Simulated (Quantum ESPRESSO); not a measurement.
# Angle-resolved view of the (100) face of fcc Al (10-atom slab), part 2 of 6

Aim: the bands that angle-resolved photoemission would see on the (100) face of fcc Al (10-atom slab), and the vacuum level.

From the literature, measured:
- Work function, clean Al(100): 4.41 eV (quoted literature experimental value). Quoted in “Microstructure, Corrosion and Mechanical Properties of TiC Particles/Al-5Mg Composite Fillers for Tungsten Arc Welding of 5083 Aluminum Alloy”, 2019, pmc:6766326.
- Band energy, surface-state band bottom at Gamma-bar, energy below Fermi level: 2.76 eV (angle-resolved UPS (He I); sputtered and annealed clean single-crystal surface; Band bottom from a parabolic fit to the photoemission dispersion; Table II credits the experimental values to ref. 10). Quoted in “Theoretical analysis of the electronic structure of the stable and metastable c(2x2) phases of Na on Al(001): Comparison with angle-resolved ultra-violet photoemission spectra”, 1998, arxiv:cond-mat/9808012.

Quantum ESPRESSO 7.5; DFT, PBEsol, plane waves, ultrasoft GBRV pseudopotentials, scalar-relativistic.

So far: The starting structure; Relaxation.

### 3. Self-consistent run

The self-consistent run comes first.

The input, scf.in:

```
&control
  calculation = 'scf'
  prefix = 'pes'
  outdir = './tmp'
  pseudo_dir = './pp'
  tprnfor = .true.
/
&system
  ibrav = 0
  nat = 10
  ntyp = 1
  ecutwfc = 40.0
  ecutrho = 200.0
  occupations = 'smearing'
  nbnd = 26
  smearing = 'fd'
  degauss = 0.00367
/
&electrons
  conv_thr = 6e-08
  mixing_beta = 0.3
  electron_maxstep = 120
  mixing_mode = 'local-TF'
/
ATOMIC_SPECIES
Al 26.9815 al_pbesol_v1.uspp.F.UPF
CELL_PARAMETERS angstrom
 2.863782690 0.000000000 0.000000000
 0.000000000 2.863782690 0.000000000
 0.000000000 0.000000000 32.225004020
ATOMIC_POSITIONS crystal
Al 0.000000000 0.000000000 0.785196770
Al 0.500000000 0.500000000 0.721408950
Al 0.000000000 0.000000000 0.657621300
Al 0.500000000 0.500000000 0.594259120
Al 0.000000000 0.000000000 0.531419700
Al 0.500000000 0.500000000 0.468580300
Al 0.000000000 0.000000000 0.405740880
Al 0.500000000 0.500000000 0.342378700
Al 0.000000000 0.000000000 0.278591050
Al 0.500000000 0.500000000 0.214803230
K_POINTS automatic
14 14 1 0 0 0
```

Launch:

```console
$ OMP_NUM_THREADS=1 mpirun -n 4 pw.x -nk 4 -in scf.in > scf.out
```

Output:

```text
[banner, memory and clock lines left out]
Program PWSCF v.7.5 starts

          URL

     Message from routine setup:
     using ibrav=0 with symmetry is DISCOURAGED, use correct ibrav instead

     G-vector sticks info

     bravais-lattice index     =            0
     lattice parameter (alat)  =       5.4118  a.u.
     unit-cell volume          =    1783.4860 (a.u.)^3
     number of atoms/cell      =           10
     number of atomic types    =            1
     number of electrons       =        30.00
     number of Kohn-Sham states=           26
     kinetic-energy cutoff     =      40.0000  Ry
     charge density cutoff     =     200.0000  Ry
     scf convergence threshold =      6.0E-08
     mixing beta               =       0.3000
     number of iterations used =            8  local-TF  mixing
     Exchange-correlation= SLA  PW   PSX  PSC
                           (   1   4  10   8   0   0   0)

     celldm(1)=   5.411765  celldm(2)=   0.000000  celldm(3)=   0.000000
     celldm(4)=   0.000000  celldm(5)=   0.000000  celldm(6)=   0.000000

     crystal axes: (cart. coord. in units of alat)
               a(1) = (   1.000000   0.000000   0.000000 )
               a(2) = (   0.000000   1.000000   0.000000 )
               a(3) = (   0.000000   0.000000  11.252601 )

     reciprocal axes: (cart. coord. in units 2 pi/alat)
               b(1) = (  1.000000  0.000000  0.000000 )
               b(2) = (  0.000000  1.000000  0.000000 )
               b(3) = (  0.000000  0.000000  0.088868 )

     PseudoPot. # 1 for Al read from file:
     ./pp/al_pbesol_v1.uspp.F.UPF
     Pseudo is Ultrasoft + core correction, Zval =  3.0
     Generated by new atomic code, or converted to UPF format
     Using radial grid of  893 points,  3 beta functions with:
                l(1) =   0
                l(2) =   1
                l(3) =   2
     Q(r) pseudized with  8 coefficients,  rinner =    0.900   0.900   0.900
                                                       0.900   0.900

     atomic species   valence    mass     pseudopotential
     Al                3.00    26.98150     Al( 1.00)

     16 Sym. Ops., with inversion, found ( 8 have fractional translation)

   Cartesian axes

     site n.     atom                  positions (alat units)
         1        Al     tau(   1) = (   0.0000000   0.0000000   8.8355060  )
         2        Al     tau(   2) = (   0.5000000   0.5000000   8.1177271  )
         3        Al     tau(   3) = (   0.0000000   0.0000000   7.3999501  )
         4        Al     tau(   4) = (   0.5000000   0.5000000   6.6869608  )
         5        Al     tau(   5) = (   0.0000000   0.0000000   5.9798539  )
         6        Al     tau(   6) = (   0.5000000   0.5000000   5.2727472  )
         7        Al     tau(   7) = (   0.0000000   0.0000000   4.5656402  )
         8        Al     tau(   8) = (   0.5000000   0.5000000   3.8526509  )
         9        Al     tau(   9) = (   0.0000000   0.0000000   3.1348739  )
        10        Al     tau(  10) = (   0.5000000   0.5000000   2.4170950  )

     number of k points=    36  Fermi-Dirac smearing, width (Ry)=  0.0037
                       cart. coord. in units 2pi/alat
        k(    1) = (   0.0000000   0.0000000   0.0000000), wk =   0.0102041
        k(    2) = (   0.0000000   0.0714286   0.0000000), wk =   0.0408163
        k(    3) = (   0.0000000   0.1428571   0.0000000), wk =   0.0408163
        k(    4) = (   0.0000000   0.2142857   0.0000000), wk =   0.0408163
        k(    5) = (   0.0000000   0.2857143   0.0000000), wk =   0.0408163
        k(    6) = (   0.0000000   0.3571429   0.0000000), wk =   0.0408163
        k(    7) = (   0.0000000   0.4285714   0.0000000), wk =   0.0408163
        k(    8) = (   0.0000000  -0.5000000   0.0000000), wk =   0.0204082
        k(    9) = (   0.0714286   0.0714286   0.0000000), wk =   0.0408163
        k(   10) = (   0.0714286   0.1428571   0.0000000), wk =   0.0816327
        k(   11) = (   0.0714286   0.2142857   0.0000000), wk =   0.0816327
        k(   12) = (   0.0714286   0.2857143   0.0000000), wk =   0.0816327
        k(   13) = (   0.0714286   0.3571429   0.0000000), wk =   0.0816327
        k(   14) = (   0.0714286   0.4285714   0.0000000), wk =   0.0816327
        k(   15) = (   0.0714286  -0.5000000   0.0000000), wk =   0.0408163
        k(   16) = (   0.1428571   0.1428571   0.0000000), wk =   0.0408163
[...]
k(   29) = (   0.2857143   0.4285714   0.0000000), wk =   0.0816327
        k(   30) = (   0.2857143  -0.5000000   0.0000000), wk =   0.0408163
        k(   31) = (   0.3571429   0.3571429   0.0000000), wk =   0.0408163
        k(   32) = (   0.3571429   0.4285714   0.0000000), wk =   0.0816327
        k(   33) = (   0.3571429  -0.5000000   0.0000000), wk =   0.0408163
        k(   34) = (   0.4285714   0.4285714   0.0000000), wk =   0.0408163
        k(   35) = (   0.4285714  -0.5000000   0.0000000), wk =   0.0408163
        k(   36) = (  -0.5000000  -0.5000000   0.0000000), wk =   0.0102041

     Dense  grid:    85091 G-vectors     FFT dimensions: (  30,  30, 288)

     Smooth grid:    60993 G-vectors     FFT dimensions: (  24,  24, 250)

     Initial potential from superposition of free atoms

     starting charge      29.9765, renormalised to      30.0000

     negative rho (up, down):  1.249E-04 0.000E+00
     Starting wfcs are   40 randomized atomic wfcs

     per-process dynamical memory:    89.8 Mb

     Self-consistent Calculation

     iteration #  1     ecut=    40.00 Ry     beta= 0.30
     Davidson diagonalization with overlap
     ethr =  1.00E-02,  avg # of iterations =  3.1

     negative rho (up, down):  8.247E-06 0.000E+00

     total energy              =     -66.58895224 Ry
     estimated scf accuracy    <       1.17300890 Ry

     iteration #  2     ecut=    40.00 Ry     beta= 0.30
     Davidson diagonalization with overlap
     ethr =  3.91E-03,  avg # of iterations =  1.0

     total energy              =     -66.54085570 Ry
     estimated scf accuracy    <       0.65782507 Ry

     iteration #  3     ecut=    40.00 Ry     beta= 0.30
     Davidson diagonalization with overlap
     ethr =  2.19E-03,  avg # of iterations =  1.0

     total energy              =     -66.55798424 Ry
     estimated scf accuracy    <       0.01603215 Ry

     iteration #  4     ecut=    40.00 Ry     beta= 0.30
     Davidson diagonalization with overlap
     ethr =  5.34E-05,  avg # of iterations =  7.5

     negative rho (up, down):  1.897E-04 0.000E+00

     total energy              =     -66.55713175 Ry
[...]
ethr =  1.47E-06,  avg # of iterations =  2.6

     negative rho (up, down):  1.809E-04 0.000E+00

     total energy              =     -66.55607505 Ry
     estimated scf accuracy    <       0.00002796 Ry

     iteration # 12     ecut=    40.00 Ry     beta= 0.30
     Davidson diagonalization with overlap
     ethr =  9.32E-08,  avg # of iterations =  2.9

     negative rho (up, down):  1.457E-04 0.000E+00

     total energy              =     -66.55607909 Ry
     estimated scf accuracy    <       0.00000631 Ry

     iteration # 13     ecut=    40.00 Ry     beta= 0.30
     Davidson diagonalization with overlap
     ethr =  2.10E-08,  avg # of iterations =  2.8

     negative rho (up, down):  1.573E-04 0.000E+00

     total energy              =     -66.55607968 Ry
     estimated scf accuracy    <       0.00000096 Ry

     iteration # 14     ecut=    40.00 Ry     beta= 0.30
     Davidson diagonalization with overlap
     ethr =  3.19E-09,  avg # of iterations =  1.3

     negative rho (up, down):  1.625E-04 0.000E+00

     total energy              =     -66.55607972 Ry
     estimated scf accuracy    <       0.00000018 Ry

     iteration # 15     ecut=    40.00 Ry     beta= 0.30
     Davidson diagonalization with overlap
     ethr =  5.88E-10,  avg # of iterations =  2.0

     negative rho (up, down):  1.637E-04 0.000E+00

     End of self-consistent calculation

          k = 0.0000 0.0000 0.0000 (  7707 PWs)   bands (ev):

    -7.6692  -7.3903  -6.9856  -6.4128  -5.6883  -4.8187  -3.8097  -2.6635
    -1.3953   0.0679   0.8695   2.9411   4.4349   5.8839   6.9343   7.8511
     7.9595   8.7497   8.9622   8.9622   9.0219   9.2104   9.2104   9.4103
     9.5584   9.5584

          k = 0.0000 0.0714 0.0000 (  7693 PWs)   bands (ev):

    -7.5772  -7.2983  -6.8939  -6.3214  -5.5972  -4.7281  -3.7196  -2.5740
    -1.3065   0.1562   0.9556   3.0271   4.5189   5.9660   6.9917   7.0192
     7.2561   7.6148   7.9510   8.0125   8.1791   8.8018   9.0411   9.2894
     9.6002   9.7127

          k = 0.0000 0.1429 0.0000 (  7671 PWs)   bands (ev):

    -7.3014  -7.0229  -6.6190  -6.0474  -5.3244  -4.4566  -3.4497  -2.3059
    -1.0404   0.4205   1.2134   3.2782   4.7345   5.0208   5.3140   5.6019
     6.1585   6.2656   6.8436   7.3004   7.6473   8.2116   8.3267   8.5900
     9.2777   9.5261

          k = 0.0000 0.2143 0.0000 (  7665 PWs)   bands (ev):

    -6.8426  -6.5648  -6.1620  -5.5918  -4.8706  -4.0051  -3.0009  -1.8602
    -0.5986   0.8574   1.6416   3.0333   3.3294   3.7053   3.7948   4.2533
     4.9401   5.2298   5.7715   6.6161   6.7846   7.7360   7.8085   8.6542
     8.7762   8.9986

          k = 0.0000 0.2857 0.0000 (  7643 PWs)   bands (ev):

    -6.2025  -5.9256  -5.5242  -4.9562  -4.2376  -3.3753  -2.3750  -1.2392
     0.0148   1.2139   1.5289   1.5457   1.9277   2.2288   2.4800   3.1603
     3.9905   4.3454   4.9677   5.7856   6.1067   7.1564   7.4036   8.3708
     8.7074   9.4276

          k = 0.0000 0.3571 0.0000 (  7617 PWs)   bands (ev):

    -5.3833  -5.1074  -4.7080  -4.1427  -3.4276  -2.5698  -1.5755  -0.4700
[...]
8.2023   9.1785

          k = 0.0000 0.4286 0.0000 (  7605 PWs)   bands (ev):

[...]
8.5096   9.0118

          k = 0.0000-0.5000 0.0000 (  7610 PWs)   bands (ev):

[...]
8.6948   8.6948

          k = 0.0714 0.0714 0.0000 (  7677 PWs)   bands (ev):

[...]
8.5393   9.0116

          k = 0.0714 0.1429 0.0000 (  7682 PWs)   bands (ev):

[...]
8.3849   8.4528

          k = 0.0714 0.2143 0.0000 (  7658 PWs)   bands (ev):

[...]
8.3789   8.8331

          k = 0.0714 0.2857 0.0000 (  7643 PWs)   bands (ev):

[...]
8.6829   8.7766

          k = 0.0714 0.3571 0.0000 (  7629 PWs)   bands (ev):

[...]
8.2763   9.4184

          k = 0.0714 0.4286 0.0000 (  7614 PWs)   bands (ev):

[...]
8.5843   9.0829

          k = 0.0714-0.5000 0.0000 (  7584 PWs)   bands (ev):

[...]
8.7686   8.7686

          k = 0.1429 0.1429 0.0000 (  7655 PWs)   bands (ev):

[...]
k = 0.1429 0.2143 0.0000 (  7669 PWs)   bands (ev):

[...]
k = 0.1429 0.2857 0.0000 (  7649 PWs)   bands (ev):

[...]
k = 0.1429-0.5000 0.0000 (  7580 PWs)   bands (ev):

[...]
k = 0.2143 0.3571 0.0000 (  7606 PWs)   bands (ev):

[...]
k = 0.2143 0.4286 0.0000 (  7592 PWs)   bands (ev):

[...]
k = 0.2143-0.5000 0.0000 (  7552 PWs)   bands (ev):

[...]
k = 0.2857 0.2857 0.0000 (  7622 PWs)   bands (ev):

[...]
k = 0.2857 0.3571 0.0000 (  7595 PWs)   bands (ev):

[...]
k = 0.2857 0.4286 0.0000 (  7579 PWs)   bands (ev):

[...]
6.4452   6.8099

          k = 0.2857-0.5000 0.0000 (  7562 PWs)   bands (ev):

[...]
6.3183   6.3184

          k = 0.3571 0.3571 0.0000 (  7600 PWs)   bands (ev):

[...]
5.8951   6.2539

          k = 0.3571 0.4286 0.0000 (  7581 PWs)   bands (ev):

[...]
5.5752   5.6554

          k = 0.3571-0.5000 0.0000 (  7562 PWs)   bands (ev):

[...]
5.2462   5.2463

          k = 0.4286 0.4286 0.0000 (  7538 PWs)   bands (ev):

[...]
1.5172   1.8563   2.0256   2.2612   2.5166   2.5333   2.6896   3.2882
     3.3476   3.6260   3.8883   3.9478   4.1563   4.3012   4.4643   4.7482
     4.9335   5.0659

          k = 0.4286-0.5000 0.0000 (  7544 PWs)   bands (ev):

    -0.1345  -0.1345   0.1321   0.1321   0.5142   0.5142   1.0539   1.0539
     1.7440   1.7440   2.5650   2.5650   2.6657   2.6657   2.9247   2.9247
     3.3151   3.3151   3.5162   3.5162   3.8822   3.8822   4.5720   4.5720
     4.6498   4.6498

          k =-0.5000-0.5000 0.0000 (  7552 PWs)   bands (ev):

     0.5150   0.5150   0.7782   0.7782   1.1537   1.1537   1.6858   1.6858
     1.8493   1.8493   2.1173   2.1173   2.3629   2.3629   2.5024   2.5024
     3.0271   3.0271   3.1775   3.1775   3.8035   3.8035   4.1314   4.1314
     4.7105   4.7105

     the Fermi energy is     3.3037 ev

!    total energy              =     -66.55607971 Ry
     estimated scf accuracy    <       0.00000002 Ry
     smearing contrib. (-TS)   =      -0.00319580 Ry
     internal energy E=F+TS    =     -66.55288392 Ry

     The total energy is F=E-TS. E is the sum of the following terms:
     one-electron contribution =    -499.56797225 Ry
     hartree contribution      =     259.80137343 Ry
     xc contribution           =     -42.21511656 Ry
     ewald contribution        =     215.42883146 Ry

     convergence has been achieved in  15 iterations

     negative rho (up, down):  1.637E-04 0.000E+00

     Forces acting on atoms (cartesian axes, Ry/au):

     atom    1 type  1   force =     0.00000000    0.00000000   -0.00304636
     atom    2 type  1   force =     0.00000000    0.00000000    0.00008924
     atom    3 type  1   force =     0.00000000    0.00000000   -0.00204595
     atom    4 type  1   force =     0.00000000    0.00000000   -0.00076520
     atom    5 type  1   force =     0.00000000    0.00000000    0.00212513
     atom    6 type  1   force =     0.00000000    0.00000000   -0.00212513
     atom    7 type  1   force =     0.00000000    0.00000000    0.00076520
     atom    8 type  1   force =     0.00000000    0.00000000    0.00204595
     atom    9 type  1   force =     0.00000000    0.00000000   -0.00008924
     atom   10 type  1   force =     0.00000000    0.00000000    0.00304636

     Total force =     0.006095     Total SCF correction =     0.000215

     XML data file, charge density, pseudopotentials, collected wavefunctions

                                        0.00s GPU  (     656 calls)
```

Run time: 54 s. Hardware: 4 MPI ranks of Arm Neoverse V1, shared host.

Numbers from this step:

```yaml
free_energy: -905.5416 eV
fermi_energy: 3.304 eV
```

### 4. Planar potential and vacuum level

pp.x writes the bare plus Hartree potential and average.x takes its planar mean, whose flat part in the vacuum is the vacuum level.

The input, pp.in:

```
&inputpp
  prefix = 'pes'
  outdir = './tmp'
  filplot = 'v.dat'
  plot_num = 11
/
```

The input, average.in:

```
1
v.dat
1.0
400
3
3.779
```

Launch:

```console
$ OMP_NUM_THREADS=1 pp.x -in pp.in > pp.out
$ OMP_NUM_THREADS=1 average.x < average.in > average.out
```

Output:

```text
[banner, memory and clock lines left out]
Program POST-PROC v.7.5 starts

          URL

     ./tmp/pes.save/

     IMPORTANT: XC functional enforced from input :
     Exchange-correlation= PBESOL
                           (   1   4  10   8   0   0   0)
     Any further DFT definition will be discarded
     Please, verify this is what you really want

     G-vector sticks info

     negative rho (up, down):  1.637E-04 0.000E+00

     Calling punch_plot, plot_num =  11
     Writing data to file  v.dat
     Message from routine chdens:
     namelist plot not found or invalid, exiting
```

Run time: 1.5 s. Hardware: 1 MPI rank.

This step gave:

```yaml
work_function_upper_face: 4.356 eV
work_function_lower_face: 4.356 eV
```

The planar mean, electrostatic potential oscillates, so the rows of the table below give means over windows of 2.01 Å about each position, cut where the curve ends. Its maxima inside the range that stand out by 2 % of the span (Å: eV): 8.0: -1.72, 10.0: -1.73, 12.1: -1.78, 14.1: -1.86, 16.1: -1.90, 18.1: -1.86, 20.1: -1.78, 22.2: -1.73, 24.2: -1.72. Its minima: 6.9: -11.4, 8.9: -11.5, 11.0: -11.6, 13.1: -11.6, 15.1: -11.5, 17.2: -11.5, 19.2: -11.6, 21.2: -11.6, 23.3: -11.5, 25.3: -11.4.

From the Fermi level. Table of planar mean, electrostatic potential by z; means over each step:

```
z (Å)  planar mean, electrostatic potential (eV)
 1.00                                       4.36
 3.01                                       4.35
 5.02                                       3.37
 7.03                                      -6.26
 9.04                                      -6.56
11.05                                      -6.56
13.06                                      -6.57
15.07                                      -6.59
17.08                                      -6.59
19.09                                      -6.58
21.10                                      -6.56
23.11                                      -6.55
25.12                                      -6.30
27.13                                       3.21
29.14                                       4.35
31.15                                       4.36
```

(Continued in part 3 of 6.)

[Logs are printed without paths, hosts, clocks, repeated set-up lines and the standing remarks that a program may print on its own settings, such as how far it seeks lower states.]

[Hosts, paths, dates, database ids (printed as entryN), source tags and the programs' standing remarks are cut or masked in the printed files.]

[Maps of the electrostatic potential energy from the unnamed code leave out the sawtooth potential of an applied field or a dipole correction, so their vacuum need not be flat; work functions include it.]
